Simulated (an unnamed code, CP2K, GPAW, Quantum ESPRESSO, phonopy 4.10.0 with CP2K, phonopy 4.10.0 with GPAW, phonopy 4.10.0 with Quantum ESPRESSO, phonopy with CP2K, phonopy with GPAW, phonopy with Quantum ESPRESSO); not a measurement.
# GaP (F-43m): zone-centre modes from displaced atoms

Wanted: relaxed cell and Γ modes of GaP (F-43m), from more than one program.

Main program and level: Quantum ESPRESSO 7.5; DFT PBE, scalar-relativistic, plane waves, PseudoDojo norm-conserving pseudopotentials (first level).

This is a report of a sequence of runs, with most program output left out.

## Step 1: The structure

It takes space group F-43m (No. 216, cubic). The conventional cell has a = 5.451 Å, b = 5.451 Å, c = 5.451 Å, α = 90.00°, β = 90.00°, γ = 90.00°. Nearest to Ga lie 4 P at 2.36 Å. Nearest to P lie 4 Ga at 2.36 Å. Farther neighbours are not listed.

## Step 2: A first look

A cheap run with smearing and empty bands tells whether the crystal has a gap, which sets the smearing width and the k meshes later on.

This step: DFT PBE, scalar-relativistic, plane waves, PAW; PAW set soft_1 (unnamed code).

input.yaml reads:

```yaml
crystal:
  lattice:
    - [0.0, 2.72525, 2.72525]
    - [2.72525, 0.0, 2.72525]
    - [2.72525, 2.72525, 0.0]
  atoms:
    - { symbol: Ga, position: [0.0, 0.0, 0.0] }
    - { symbol: P, position: [0.25, 0.25, 0.25] }
kpoints:
  mp_grid: { grid: [6, 6, 6] }
hamiltonian:
  xc: pbe
  pseudopotentials: { kind: paw, paw: { folder: soft_1 } }
scf:
  occupations: { method: gaussian, width: 0.1 }
output:
  forces: true
  stress: true
  eigenvalues: true
```

The run is started by

```
> dft run input.yaml --threads 4 --pin off --max-ram 9216MiB --backend cpu --events-out ev --progress --plain --runs-dir out
```

Elapsed: 0.51 s, on 4 threads of Arm Neoverse V1, shared host; peak memory 0.26 GiB.

Numbers from this step:

- pressure: 2.554 GPa
- gap on the k-mesh: 1.651 eV
- volume per atom: 20.24 Å³

A gap of 1.7 eV opens on this mesh, so the crystal is taken as an insulator; the start stands at 2.6 GPa.

## Step 3: Relaxing the cell, Quantum ESPRESSO PBE

A level has its own equilibrium cell, which is sought here; levels that aren't relaxed below take the first one's cell. Plane waves with PseudoDojo NC potentials: the basis doesn't move with the atoms and converges with the cutoff.

This step: DFT PBE, scalar-relativistic, plane waves, PseudoDojo norm-conserving pseudopotentials (Quantum ESPRESSO 7.5).

relax.py reads:

```python
import os
import numpy as np
from ase.io import read, write
from ase.calculators.espresso import Espresso, EspressoProfile
from ase.constraints import FixSymmetry
from ase.optimize import BFGS
from ase.filters import FrechetCellFilter

def calculator(label):
    return Espresso(profile=EspressoProfile(command='mpirun -n 4 pw.x -nk 4', pseudo_dir=os.path.abspath('pseudo')), directory=label,
                    pseudopotentials={'Ga': 'Ga.upf', 'P': 'P.upf'}, kpts=(8, 8, 8),
                    input_data=dict(ecutwfc=84.0, ecutrho=336.0, occupations='smearing', smearing='gaussian', degauss=0.002, conv_thr=1e-10,
                                    mixing_beta=0.7, electron_maxstep=200, tprnfor=True, tstress=True, disk_io='none'))

atoms = read('POSCAR')
atoms.set_constraint(FixSymmetry(atoms, symprec=1e-3))
atoms.calc = calculator('relax')
opt = BFGS(FrechetCellFilter(atoms), trajectory='relax.traj')
if not opt.run(fmax=0.002, steps=80):
    raise RuntimeError('relaxation not converged')
print('cell', atoms.cell.cellpar().round(4), 'volume per atom', round(atoms.get_volume() / len(atoms), 4))
```

POSCAR reads:

```
Ga P 
 1.0000000000000000
     0.0000000000000000    2.7252500000000000    2.7252500000000000
     2.7252500000000000    0.0000000000000000    2.7252500000000000
     2.7252500000000000    2.7252500000000000    0.0000000000000000
 Ga  P  
   1   1
Direct
  0.0000000000000000  0.0000000000000000 -0.0000000000000000
  0.2500000000000000  0.2500000000000000  0.2500000000000000
```

The run is started by

```
> python relax.py
```

Step by step:

```tsv
step	energy less that of the first step (eV)	volume (Å³)
1	0.0000	40.48
2	-0.0041	40.77
3	-0.0103	41.74
4	-0.0103	41.78
```

```tsv
conventional cell, symmetrised	before	after	change
a (Å)	5.451	5.508	+1.1 %
b (Å)	5.451	5.508	+1.1 %
c (Å)	5.451	5.508	+1.1 %
volume (Å³/atom)	20.24	20.89	+3.2 %
```

The relaxed structure:

```
CELL_PARAMETERS angstrom
0.00000 2.75411 2.75411
2.75411 0.00000 2.75411
2.75411 2.75411 0.00000
ATOMIC_POSITIONS crystal
Ga 0.00000 0.00000 0.00000
P 0.25000 0.25000 0.25000
```

Worked out from the results:

```
volume per atom : 20.89 Å³
```

The cutoff is raised for this step, since the stress converges more slowly than the forces and a low one would shrink the cell.

## Step 4: Displaced cells, Quantum ESPRESSO PBE (own cell)

At the zone centre all cells move alike, so single atoms of the unit cell are moved, by 0.01 Å along the few directions that symmetry leaves unlike.

forces.py reads:

```python
import os
import numpy as np
from ase.io import read, write
from ase.calculators.espresso import Espresso, EspressoProfile
from glob import glob

def calculator(label):
    return Espresso(profile=EspressoProfile(command='mpirun -n 4 pw.x -nk 4', pseudo_dir=os.path.abspath('pseudo')), directory=label,
                    pseudopotentials={'Ga': 'Ga.upf', 'P': 'P.upf'}, kpts=(8, 8, 8),
                    input_data=dict(ecutwfc=72.0, ecutrho=288.0, occupations='smearing', smearing='gaussian', degauss=0.002, conv_thr=1e-10,
                                    mixing_beta=0.7, electron_maxstep=200, tprnfor=True, tstress=False, disk_io='none'))

forces = []
for name in sorted(glob('POSCAR-*')):
    atoms = read(name, format='vasp')
    atoms.calc = calculator(name.replace('POSCAR', 'disp'))
    forces.append(atoms.get_forces())
    print(name, 'energy', round(atoms.get_potential_energy(), 6), 'eV  largest force', round(float(abs(forces[-1]).max()), 5), 'eV/A', flush=True)
np.save('forces.npy', np.array(forces))
```

POSCAR reads:

```
Ga P 
 1.0000000000000000
     0.0000000000000000    2.7541119999999997    2.7541120000000001
     2.7541120000000001    0.0000000000000000    2.7541119999999992
     2.7541120000000001    2.7541119999999992    0.0000000000000000
 Ga  P  
   1   1
Direct
  0.0000000000000000  0.0000000000000000  0.0000000000000000
  0.2500000000000000  0.2500000000000001  0.2500000000000000
```

displace.py reads:

```python
import phonopy
from phonopy.interface.calculator import read_crystal_structure, write_supercells_with_displacements

cell, info = read_crystal_structure('POSCAR', interface_mode='vasp')
ph = phonopy.Phonopy(cell, supercell_matrix=[1, 1, 1], primitive_matrix='P')
ph.generate_displacements(distance=0.01)
write_supercells_with_displacements('vasp', ph.supercell, ph.supercells_with_displacements)
ph.save('phonopy_disp.yaml')
print(len(ph.supercells_with_displacements), 'displaced supercells of', len(ph.supercell), 'atoms')
```

The run is started by

```
> python displace.py
> python forces.py
```

The largest force component is 0.066 eV/Å.

## Step 5: Force constants by phonopy, Quantum ESPRESSO PBE (own cell)

Forces over shifts give the constants, symmetry fills in the rest, and the drift of the forces is removed so that the acoustic modes vanish at Γ.

phonons.py reads:

```python
import numpy as np
import phonopy

ph = phonopy.load('phonopy_disp.yaml', produce_fc=False, is_nac=False)
f = np.load('forces.npy')
ph.forces = f - f.mean(axis=1, keepdims=True)
ph.produce_force_constants()
ph.symmetrize_force_constants()
ph.run_qpoints([[0, 0, 0]])
print('THz', np.round(ph.qpoints.frequencies[0], 3))
ph.set_irreps([0, 0, 0], degeneracy_tolerance=0.05)
ph.show_irreps()
```

The run is started by

```
> python phonons.py
```

Worked out from the results:

```
highest optical zone-centre mode (no LO-TO term) : 345.0 cm⁻¹
lowest optical zone-centre mode                  : 345.0 cm⁻¹
```

No LO-TO term; unit eigenvectors of the mass-weighted matrix. The modes at Γ (shares of kinetic energy by element, %):

```tsv
mode	frequency (cm⁻¹)	symmetry	Ga %	P %
1	0.0	T2	69	31
2	0.0	T2	69	31
3	0.0	T2	69	31
4	345.0	T2	31	69
5	345.0	T2	31	69
6	345.0	T2	31	69
```

Displacements in mode 5 (345.0 cm⁻¹), the largest set to 1:
```
Ga1 -0.44  0.00  0.00
P2   1.00  0.00  0.00
```

The lowest optical mode at Γ lies at 345 cm⁻¹.

## Step 6: The level's own cell, GPAW PBE

A level has its own equilibrium cell, which is sought here; levels that aren't relaxed below take the first one's cell. Plane waves don't move with the atoms and converge with the cutoff; the PAW setups add fixed atomic parts.

This step: DFT PBE, scalar-relativistic, plane waves, GPAW PAW setups (GPAW 26.7.0).

relax.py reads:

```python
import os
import numpy as np
from ase.io import read, write
from gpaw import GPAW, PW, FermiDirac
from ase.constraints import FixSymmetry
from ase.optimize import BFGS
from ase.filters import FrechetCellFilter

def calculator(label):
    return GPAW(mode=PW(650), xc='PBE', kpts={'size': (8, 8, 8), 'gamma': True}, occupations=FermiDirac(0.01),
                convergence={'forces': 1e-4, 'density': 1e-7}, maxiter=200, txt=label + '.txt')

atoms = read('POSCAR')
atoms.set_constraint(FixSymmetry(atoms, symprec=1e-3))
atoms.calc = calculator('relax')
opt = BFGS(FrechetCellFilter(atoms), trajectory='relax.traj')
if not opt.run(fmax=0.002, steps=80):
    raise RuntimeError('relaxation not converged')
print('cell', atoms.cell.cellpar().round(4), 'volume per atom', round(atoms.get_volume() / len(atoms), 4))
```

POSCAR is that of step 4.

The run is started by

```
> mpirun -n 4 gpaw python relax.py
```

The steps of the relaxation:

```tsv
step	energy less that of the first step (eV)	volume (Å³)
1	0.0000	41.78
2	-0.0017	41.97
3	-0.0041	42.58
4	-0.0041	42.60
```

```tsv
conventional cell, symmetrised	before	after	change
a (Å)	5.508	5.544	+0.6 %
b (Å)	5.508	5.544	+0.6 %
c (Å)	5.508	5.544	+0.6 %
volume (Å³/atom)	20.89	21.30	+2.0 %
```

The relaxed structure:

```cif
data_structure
_symmetry_space_group_name_H-M 'P 1'
_symmetry_Int_Tables_number 1
_cell_length_a 3.9202
_cell_length_b 3.9202
_cell_length_c 3.9202
_cell_angle_alpha 60.000
_cell_angle_beta 60.000
_cell_angle_gamma 60.000
_cell_volume 42.60
loop_
_atom_site_label
_atom_site_type_symbol
_atom_site_fract_x
_atom_site_fract_y
_atom_site_fract_z
_atom_site_occupancy
Ga1 Ga 0.00000 0.00000 0.00000 1
P2 P 0.25000 0.25000 0.25000 1
```

Worked out from the results:

```yaml
volume_per_atom: 21.30 Å³
```

Its volume is 2.0 % above that of the first level. The cutoff is raised for this step, since the stress converges more slowly than the forces and a low one would shrink the cell.

## Step 7: Forces on displaced atoms, GPAW PBE (own cell)

forces.py reads:

```python
import os
import numpy as np
from ase.io import read, write
from gpaw import GPAW, PW, FermiDirac
from glob import glob
from ase.parallel import parprint, world

def calculator(label):
    return GPAW(mode=PW(500), xc='PBE', kpts={'size': (8, 8, 8), 'gamma': True}, occupations=FermiDirac(0.01),
                convergence={'forces': 1e-4, 'density': 1e-7}, maxiter=200, txt=label + '.txt')

forces = []
for name in sorted(glob('POSCAR-*')):
    atoms = read(name, format='vasp')
    atoms.calc = calculator(name.replace('POSCAR', 'disp'))
    forces.append(atoms.get_forces())
    parprint(name, 'energy', round(atoms.get_potential_energy(), 6), 'eV  largest force', round(float(abs(forces[-1]).max()), 5), 'eV/A', flush=True)
if world.rank == 0:
    np.save('forces.npy', np.array(forces))
```

POSCAR reads:

```
Ga P 
 1.0000000000000000
     0.0000000000000000    2.7719948000000012    2.7719948000000008
     2.7719947999999999    0.0000000000000000    2.7719948000000008
     2.7719947999999999    2.7719948000000008    0.0000000000000000
 Ga  P  
   1   1
Direct
  0.0000000000000000  0.0000000000000000  0.0000000000000000
  0.2499999999999999  0.2500000000000001  0.2500000000000000
```

displace.py is that of step 4.

The run is started by

```
> python displace.py
> mpirun -n 4 gpaw python forces.py
```

Numbers from this step:

- net force left over, by displaced cell: 0, 0 eV/Å

The largest force component is 0.069 eV/Å.

## Step 8: Force constants by phonopy, GPAW PBE (own cell)

phonons.py is that of step 5.

The run is started by

```
> python phonons.py
```

Worked out from the results:

* highest optical zone-centre mode (no LO-TO term): 352.9 cm⁻¹
* lowest optical zone-centre mode: 352.9 cm⁻¹

No LO-TO term; unit eigenvectors of the mass-weighted matrix. Modes at Γ, with each element's share of the kinetic energy:

```tsv
mode	frequency (cm⁻¹)	symmetry	Ga %	P %
1	0.0	T2	69	31
2	0.0	T2	69	31
3	0.0	T2	69	31
4	352.9	T2	31	69
5	352.9	T2	31	69
6	352.9	T2	31	69
```

The highest optical mode goes from 345 cm⁻¹ in the first level to 353 cm⁻¹, in a cell 2.0 % larger.

## Step 9: The two compared: Quantum ESPRESSO PBE PseudoDojo 72 (own cell) and GPAW PBE 500 (own cell)

Both runs label their modes, so like is set beside like.

Numbers from this step:

| Property | Result |
| --- | --- |
| root-mean-square difference | 7.88 cm⁻¹ |
| largest difference | 7.88 cm⁻¹ |

Optical modes, paired by symmetry label. Frequencies side by side, by row:

```tsv
q (reciprocal lattice)	mode	Quantum ESPRESSO PBE PseudoDojo 72 (own cell) (cm⁻¹)	GPAW PBE 500 (own cell) (cm⁻¹)
0 0 0	4	345	352.9
0 0 0	5	345	352.9
0 0 0	6	345	352.9
```

The largest difference on the solved modes is 7.9 cm⁻¹, 2.3 % of the first level's highest frequency, on a mode that goes from 345 to 353 cm⁻¹.

## Step 10: Forces on displaced atoms, CP2K PBE DZVP-MOLOPT-SR-GTH

Gaussian orbitals (DZVP-MOLOPT-SR-GTH) carry the states and a plane-wave grid the density; both limit the forces.

This step: DFT PBE, Gaussian and plane waves, DZVP-MOLOPT-SR-GTH basis, GTH pseudopotentials (CP2K 2026.2).

forces.py reads:

```python
import os
import numpy as np
from ase.io import read, write
from ase.units import Rydberg
from ase.calculators.cp2k import CP2K
from glob import glob

INP = '''&FORCE_EVAL
 &DFT
  &XC
   &XC_FUNCTIONAL PBE
   &END
  &END
  &MGRID
   REL_CUTOFF 60
  &END
  &QS
   EPS_DEFAULT 1E-12
  &END
  &KPOINTS
   SCHEME MONKHORST-PACK 8 8 8
   GAMMA_CENTERED T
  &END
  &SCF
   EPS_SCF 2E-8
   SCF_GUESS ATOMIC
   ADDED_MOS 8
   &DIAGONALIZATION
   &END
   &MIXING
    METHOD BROYDEN_MIXING
    ALPHA 0.2
    NBUFFER 10
   &END
   &SMEAR
    METHOD FERMI_DIRAC
    ELECTRONIC_TEMPERATURE 300
   &END
  &END
 &END
&END'''

def calculator(label):
    return CP2K(command='mpirun -n 4 cp2k.psmp -s', label=label, xc=None, basis_set='DZVP-MOLOPT-SR-GTH', basis_set_file='BASIS_MOLOPT',
                potential_file='GTH_POTENTIALS', pseudo_potential='GTH-PBE', cutoff=1200 * Rydberg, max_scf=200,
                stress_tensor=False, print_level='MEDIUM', inp=INP)

forces = []
for name in sorted(glob('POSCAR-*')):
    atoms = read(name, format='vasp')
    atoms.calc = calculator(name.replace('POSCAR', 'disp'))
    forces.append(atoms.get_forces())
    print(name, 'energy', round(atoms.get_potential_energy(), 6), 'eV  largest force', round(float(abs(forces[-1]).max()), 5), 'eV/A', flush=True)
    atoms.calc.close()
np.save('forces.npy', np.array(forces))
```

POSCAR reads:

```
Ga P 
 1.0000000000000000
     0.0000000000000000    2.7541119999999997    2.7541120000000001
     2.7541120000000001    0.0000000000000000    2.7541119999999992
     2.7541120000000001    2.7541119999999992    0.0000000000000000
 Ga  P  
   1   1
Direct
  0.0000000000000000  0.0000000000000000  0.0000000000000000
  0.2500000000000000  0.2500000000000001  0.2500000000000000
```

displace.py is that of step 7.

The run is started by

```
> python displace.py
> python forces.py
```

Worked out from the results:

```yaml
net_force_left_over_by_displaced_cell: 0.00234, 0 eV/Å
```

The largest force component is 0.068 eV/Å.

## Step 11: Force constants by phonopy, CP2K PBE DZVP-MOLOPT-SR-GTH

phonons.py is that of step 8.

The run is started by

```
> python phonons.py
```

Numbers from this step:

- highest optical zone-centre mode (no LO-TO term): 348.0 cm⁻¹
- lowest optical zone-centre mode: 348.0 cm⁻¹

No LO-TO term; unit eigenvectors of the mass-weighted matrix. The modes at Γ (shares of kinetic energy by element, %):

```tsv
mode	frequency (cm⁻¹)	symmetry	Ga %	P %
1	0.0	T2	69	31
2	0.0	T2	69	31
3	0.0	T2	69	31
4	348.0	T2	31	69
5	348.0	T2	31	69
6	348.0	T2	31	69
```

The highest optical mode goes from 345 cm⁻¹ in the first level to 348 cm⁻¹ in the same cell.

## Step 12: The two compared: Quantum ESPRESSO PBE PseudoDojo 72 (own cell) and CP2K PBE DZVP-MOLOPT-SR-GTH 1200

Modes are paired by rank here, not by symmetry.

Numbers from this step:

```yaml
root_mean_square_difference: 3 cm⁻¹
largest_difference: 3 cm⁻¹
```

Mode numbers are those of the first run; the acoustic modes at Γ are left out. Frequencies side by side, by row:

```tsv
q (reciprocal lattice)	mode	Quantum ESPRESSO PBE PseudoDojo 72 (own cell) (cm⁻¹)	CP2K PBE DZVP-MOLOPT-SR-GTH 1200 (cm⁻¹)
0 0 0	4	345	348
0 0 0	5	345	348
0 0 0	6	345	348
```

The largest difference on the solved modes is 3.0 cm⁻¹, 0.87 % of the first level's highest frequency.

(Part 1 of 2 ends here.)

[Host names and launcher messages were left out of these logs when they were recorded.]

[Logs are printed without paths, hosts, clocks, repeated set-up lines and the standing remarks that a program may print on its own settings, such as how far it seeks lower states.]

[Hosts, paths, dates, database ids (printed as entryN), source tags and the programs' standing remarks are cut or masked in the printed files.]
